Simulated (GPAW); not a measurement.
# SnO2 (Cassiterite): what the settings do to the optical spectrum, part 2 of 2

Aim: to see which settings the spectrum of SnO2 (Cassiterite) depends on, and what each costs.

GPAW 26.7.0; DFT, PBE, plane-wave PAW (GPAW data sets), scalar-relativistic, RPA, optical limit.

So far, electronic dielectric constant ε∞, mean over x, y and z (by symmetry where fewer were run): step 4 (dielectric function, RPA) 4.25.

### Step 8. Scissors of 1.6 eV

The input, df.py:

```python
from gpaw.response.df import DielectricFunction

df = DielectricFunction('full.gpw', frequencies={'type': 'nonlinear', 'domega0': 0.03, 'omega2': 8},
                        ecut=50,
                        eta=0.15,
                        nbands=60,
                        eshift=1.6,
                        txt='df.txt')
for direction in ['x', 'z']:
    df.get_dielectric_function(xc='RPA', direction=direction, filename=f'df_{direction}.csv')
```

Started as:

```console
$ OMP_NUM_THREADS=1 python df.py
```

Numbers of over 12 decimals in the logs are rounded to 6 here.

Output:

```text
Using integrator: PointIntegrator
NonLinearFrequencyDescriptor(from 0.000 to 54.352 eV, 476 points)
Nonperiodic BCs:  [False False False]
Using integrator: PointIntegrator
NonLinearFrequencyDescriptor(from 0.000 to 54.352 eV, 476 points)
Nonperiodic BCs:  [False False False]

Calculating chi0 body with:
    Ground state adapter containing:
    Number of spins: 1
    Number of kpoints: 324
    Number of irreducible kpoints: 65
    Number of completely occupied states: 26
    Number of partially occupied states: 26

    Linear response parametrization:
    q_c: [0.0, 0.0, 0.0]
[...]
Calculating chi0 optical extensions with:
    Ground state adapter containing:
    Number of spins: 1
    Number of kpoints: 324
    Number of irreducible kpoints: 65
    Number of completely occupied states: 26
    Number of partially occupied states: 26

    Linear response parametrization:
    Number of frequency points: 476
    Planewave cutoff: 50.0
    Number of bands: 60
    Number of planewaves: 63
    Broadening (eta): 0.15
Integrating chi0 head and wings.

Symmetries of q_c:
    Direct symmetries (Uq -> q): 8
    Indirect symmetries (TUq -> q): 0
In total 8 allowed symmetries.

65 groups of equivalent kpoints. 79.938272% reduction.

Integral kind: spectral function wings
```

The job ended after 20 s (1 thread of Intel Xeon 6975P-C (Granite Rapids), shared host; peak memory 0.32 GiB).

Read-outs, printed or worked out from the files:

```
electronic dielectric constant ε∞, mean over x, y and z (by symmetry where fewer were run) : 3.697
```

The sum runs over mesh points 0.22 Å⁻¹ apart with no interpolation, so peaks are partly noise of the mesh and static values carry its error.

The Im ε, E ∥ x has structure finer than the step of the table below, so its rows give means over 0.5 eV, whole bins alone (the curve runs from 0 to 14.0 eV). Peaks (eV: height): base run 2.78: 1.34, 3.30: 1.59, 6.93: 4.07, 9.42: 3.88; scissors of 1.6 eV 4.38: 1.34, 4.89: 1.61, 8.52: 4.06, 11.48: 3.88.

The runs together, line E ∥ x. The Im ε, E ∥ x by photon energy; means over each step:

```tsv
photon energy (eV)	base run	scissors of 1.6 eV
0.5	0.0161	0.00549
1.0	0.0395	0.0115
1.5	0.106	0.0189
2.0	0.533	0.0291
2.5	0.656	0.0466
3.0	1.08	0.0933
3.5	1.29	0.466
4.0	1.10	0.538
4.5	1.54	1.05
5.0	1.28	1.33
5.5	1.73	1.06
6.0	2.51	1.51
6.5	3.02	1.31
7.0	3.82	1.65
7.5	2.97	2.30
8.0	2.45	2.90
8.5	2.46	3.78
9.0	3.15	3.18
9.5	3.72	2.49
10.0	3.76	2.37
10.5	3.20	3.10
11.0	2.61	3.59
11.5	2.50	3.80
12.0	2.21	3.35
12.5	2.14	2.71
13.0	2.31	2.48
13.5	2.70	2.32
```

ε∞ goes from 4.25 to 3.70, at about the same cost with the bands' step included (this step alone took 20 s, against 20 s).

### Step 9. Scissors of 2 eV

Edit df.py of step 8 so:

```diff
@@ -6,3 +6,3 @@
                         nbands=60,
-                        eshift=1.6,
+                        eshift=2.0,
                         txt='df.txt')
```

Started as:

```console
$ OMP_NUM_THREADS=1 python df.py
```

Output:

```text
Using integrator: PointIntegrator
NonLinearFrequencyDescriptor(from 0.000 to 54.352 eV, 476 points)
Nonperiodic BCs:  [False False False]
Using integrator: PointIntegrator
NonLinearFrequencyDescriptor(from 0.000 to 54.352 eV, 476 points)
Nonperiodic BCs:  [False False False]

Calculating chi0 body with:
    Ground state adapter containing:
    Number of spins: 1
    Number of kpoints: 324
    Number of irreducible kpoints: 65
    Number of completely occupied states: 26
    Number of partially occupied states: 26

    Linear response parametrization:
    q_c: [0.0, 0.0, 0.0]
[...]
Calculating chi0 optical extensions with:
    Ground state adapter containing:
    Number of spins: 1
    Number of kpoints: 324
    Number of irreducible kpoints: 65
    Number of completely occupied states: 26
    Number of partially occupied states: 26

    Linear response parametrization:
    Number of frequency points: 476
    Planewave cutoff: 50.0
    Number of bands: 60
    Number of planewaves: 63
    Broadening (eta): 0.15
Integrating chi0 head and wings.

Symmetries of q_c:
    Direct symmetries (Uq -> q): 8
    Indirect symmetries (TUq -> q): 0
In total 8 allowed symmetries.

65 groups of equivalent kpoints. 79.938272% reduction.

Integral kind: spectral function wings
```

It took 21 s on 1 thread; peak memory 0.32 GiB.

Read-outs, printed or worked out from the files:

```
electronic dielectric constant ε∞, mean over x, y and z (by symmetry where fewer were run) : 3.593
```

The sum runs over mesh points 0.22 Å⁻¹ apart with no interpolation, so peaks are partly noise of the mesh and static values carry its error.

The Im ε, E ∥ x has structure finer than the step of the table below, so its rows give means over 0.25 eV, whole bins alone (the curve runs from 0 to 14.0 eV). Peaks (eV: height): base run 2.780: 1.34, 3.302: 1.59, 6.930: 4.07, 9.416: 3.88; scissors of 2 eV 4.746: 1.33, 5.270: 1.59, 8.959: 4.05, 11.866: 3.88.

The runs together, line E ∥ x. Im ε, E ∥ x against photon energy; means over each step:

```tsv
photon energy (eV)	base run	scissors of 2 eV
0.25	0.00763	0.00225
0.50	0.0159	0.00454
0.75	0.0257	0.00692
1.00	0.0387	0.00944
1.25	0.0586	0.0122
1.50	0.0975	0.0152
1.75	0.218	0.0186
2.00	0.647	0.0225
2.25	0.484	0.0273
2.50	0.545	0.0332
2.75	1.19	0.0412
3.00	0.896	0.0526
3.25	1.40	0.0712
3.50	1.23	0.109
3.75	1.09	0.231
4.00	1.03	0.649
4.25	1.44	0.496
4.50	1.55	0.559
4.75	1.41	1.19
5.00	1.23	0.903
5.25	1.47	1.40
5.50	1.78	1.24
5.75	1.86	1.09
6.00	2.64	1.03
6.25	2.82	1.44
6.50	2.93	1.55
6.75	3.59	1.41
7.00	3.93	1.24
7.25	3.46	1.48
7.50	2.99	1.79
7.75	2.54	1.87
8.00	2.46	2.63
8.25	2.31	2.83
8.50	2.39	2.94
8.75	2.99	3.59
9.00	3.16	3.92
9.25	3.31	3.46
9.50	3.80	3.00
9.75	3.79	2.55
10.00	3.81	2.47
10.25	3.54	2.32
10.50	3.22	2.40
10.75	2.80	2.99
11.00	2.64	3.17
11.25	2.42	3.33
11.50	2.53	3.80
11.75	2.49	3.79
12.00	2.20	3.81
12.25	2.02	3.55
12.50	2.15	3.23
12.75	2.24	2.81
13.00	2.30	2.65
13.25	2.47	2.44
13.50	2.71	2.53
13.75	2.92	2.49
```

ε∞ goes from 4.25 to 3.59, at about the same cost with the bands' step included (this step alone took 21 s, against 20 s).

### Step 10. Cost and result

Times include the step that made the bands; memory is that of the last step alone.

Times are for 1 thread of Intel Xeon 6975P-C (Granite Rapids), shared host. The runs compared:

```tsv
no.	run	electronic dielectric constant ε∞, mean over x, y and z (by symmetry where fewer were run)	time	memory (GiB)
1	dielectric function, RPA	4.253	2.5 min	0.32
2	scissors of 0.4 eV	4.086	2.5 min	0.32
3	scissors of 0.8 eV	3.941	2.5 min	0.32
4	scissors of 1.2 eV	3.813	2.6 min	0.32
5	scissors of 1.6 eV	3.697	2.5 min	0.32
6	scissors of 2 eV	3.593	2.5 min	0.32
```

### Step 11. Results

| Property | Result |
| --- | --- |
| electronic dielectric constant ε∞, mean over x, y and z (by symmetry where fewer were run) (RPA) | 4.25 |

ε∞ moves most in “scissors of 2 eV” (-16 %), “scissors of 1.6 eV” (-13 %) and “scissors of 1.2 eV” (-10 %). On the mesh the gap is 1.28 eV and the least direct gap 1.28 eV. Across the runs of step 10 the electronic dielectric constant ε∞, mean over x, y and z (by symmetry where fewer were run) runs from 3.59 (scissors of 2 eV) to 4.25 (dielectric function, RPA). Excitons and phonon-assisted transitions are missing; PBE gaps are as a rule too small, which pulls the onset down and ε∞ up. Spin-orbit coupling is left out although heavy atoms are present. In this version of GPAW the matrix elements of the optical limit are incomplete, which can lower ε − 1 by up to a tenth where first-row anions or d states rule, and shift it by more in d metals. In the base run the sum runs over mesh points 0.22 Å⁻¹ apart with no interpolation, so peaks are partly noise of the mesh; over so small a direct gap single mesh points weigh heavily, so ε∞, n and their changes from run to run can be far off.

[Machine, clock and banner lines and Python warnings are left out of the logs.]

[Logs are printed without paths, hosts, clocks, repeated set-up lines and the standing remarks that a program may print on its own settings, such as how far it seeks lower states.]

[Hosts, paths, dates, database ids (printed as entryN), source tags and the programs' standing remarks are cut or masked in the printed files.]
